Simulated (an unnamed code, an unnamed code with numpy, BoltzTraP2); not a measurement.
## CdCl2: electron mobility, acoustic against temperature, fitted and tested on a withheld row

System: CdCl2, 1 Cd and 2 Cl in the cell. Cell as run: a = 3.986, b = 3.986, c = 5.658 Å, angles 90.0, 90.0, 90.0°, 3 atoms. From the study “What limits the mobility in CdCl2”.

Method: DFT PBEsol, scalar-relativistic, plane waves, PAW (unnamed code). Settings shared by all rows: cutoff 420 eV. The relaxation-time mobilities include in-scattering, computed again from the inputs after a first pass without it. The continuum model cannot tell whether a carrier traps itself on a few atoms, as holes do in many halides and oxides. Two models stand side by side: the polaron model dresses the carrier and counts polar modes alone, while the relaxation-time model keeps the bare mass and adds acoustic and impurity scattering, so their mobilities need not agree. Hellwarth's formula also reads low where kT is well under the phonon energy, by about 3kT/2ħω. These are closed-form models on parabolic, isotropic bands, good for trends.

Models at n = N_ionised = 1e16 cm^-3; no intervalley or optical deformation scattering.

Computed values, one withheld:

| temperature (K) | electron mobility, acoustic (cm²/Vs) |
| --- | --- |
| 100 | 97900 |
| 150 | 53300 |
| 200 | 34700 |
| 300 | 18900 |
| 400 | ? |
| 500 | 8770 |
| 700 | 5290 |

Fit the rows given and predict the electron mobility, acoustic at temperature = 400 K.

**Law.** Phonon-limited mobilities often follow a power of the temperature over a limited range, a straight line of ln μ against ln T. Only rows from 200 K up are used. In symbols, ln μ = c0 + c1 ln T, with electron mobility, acoustic in cm²/Vs.

**Fit.** Least squares on 4 rows: the means are 5.94195 for ln T and 9.48853 for ln μ; the sums about the means are Sxx = 0.916402 and Sxy = -1.37605. So c1 = Sxy/Sxx = -1.5016 and c0 = 9.48853 − c1 × 5.94195 = 18.411.

| temperature (K) | ln T | ln μ | computed | fit | computed − fit |
| --- | --- | --- | --- | --- | --- |
| 200 | 5.2983 | 10.4545 | 34700 | 34720.1 | -20.1 |
| 300 | 5.7038 | 9.8469 | 18900 | 18886.0 | 14.0 |
| 500 | 6.2146 | 9.0791 | 8770 | 8770.6 | -0.6 |
| 700 | 6.5511 | 8.5736 | 5290 | 5291.6 | -1.6 |

The exponent is c1 = -1.5, so μ goes as T^-1.5 over this range. This recovers the T^(−3/2) law that the deformation-potential formula has built in.

**Prediction.** At temperature = 400 K, ln T = 5.9915, the fit gives ln μ = 9.4142, so the law predicts 12260.8 cm²/Vs. The computed value is 12300 cm²/Vs, 39.2 above the prediction (0.3 % of it). The row lies between fitted rows, so this is an interpolation.

Measured cost of this study's runs, whether or not they are used above (PBEsol, CdCl2, 3 atoms), all on 2 threads of Intel Xeon Platinum 8259CL at 2.50GHz (Skylake/Cascade Lake), shared host:

| program | run | k-mesh | cutoff | dense mesh | runs | wall time |
| --- | --- | --- | --- | --- | --- | --- |
| unnamed code | SCF | 4×4×4 | 420 eV | – | 1 | 2.5 s |
| unnamed code | cell relaxation | 6×6×6 | 420 eV | – | 2 | 40 to 80 s each |
| unnamed code | SCF, dense-mesh levels and bands, from a saved state | 6×6×6 | 420 eV | 10×10×6 | 1 | 26 s |
| unnamed code | SCF and states at listed k-points, from a saved state | 6×6×6 | 420 eV | – | 1 | 14 s |
| BoltzTraP2 | BoltzTraP2 interpolation and integration | – | – | 10×10×6 | 1 | 6.5 s |
| unnamed code | relaxation of atoms and states at listed k-points | 6×6×4 | 420 eV | – | 8 | 17 to 26 s each |
| unnamed code | SCF | 6×6×4 | 420 eV | – | 2 | 6.1 to 11 s each |
| unnamed code | DFPT phonons | 6×6×6 | 420 eV | – | 1 | 2.7 min |

[Hosts, paths, dates, database ids (printed as entryN), source tags and the programs' standing remarks are cut or masked in the printed files.]
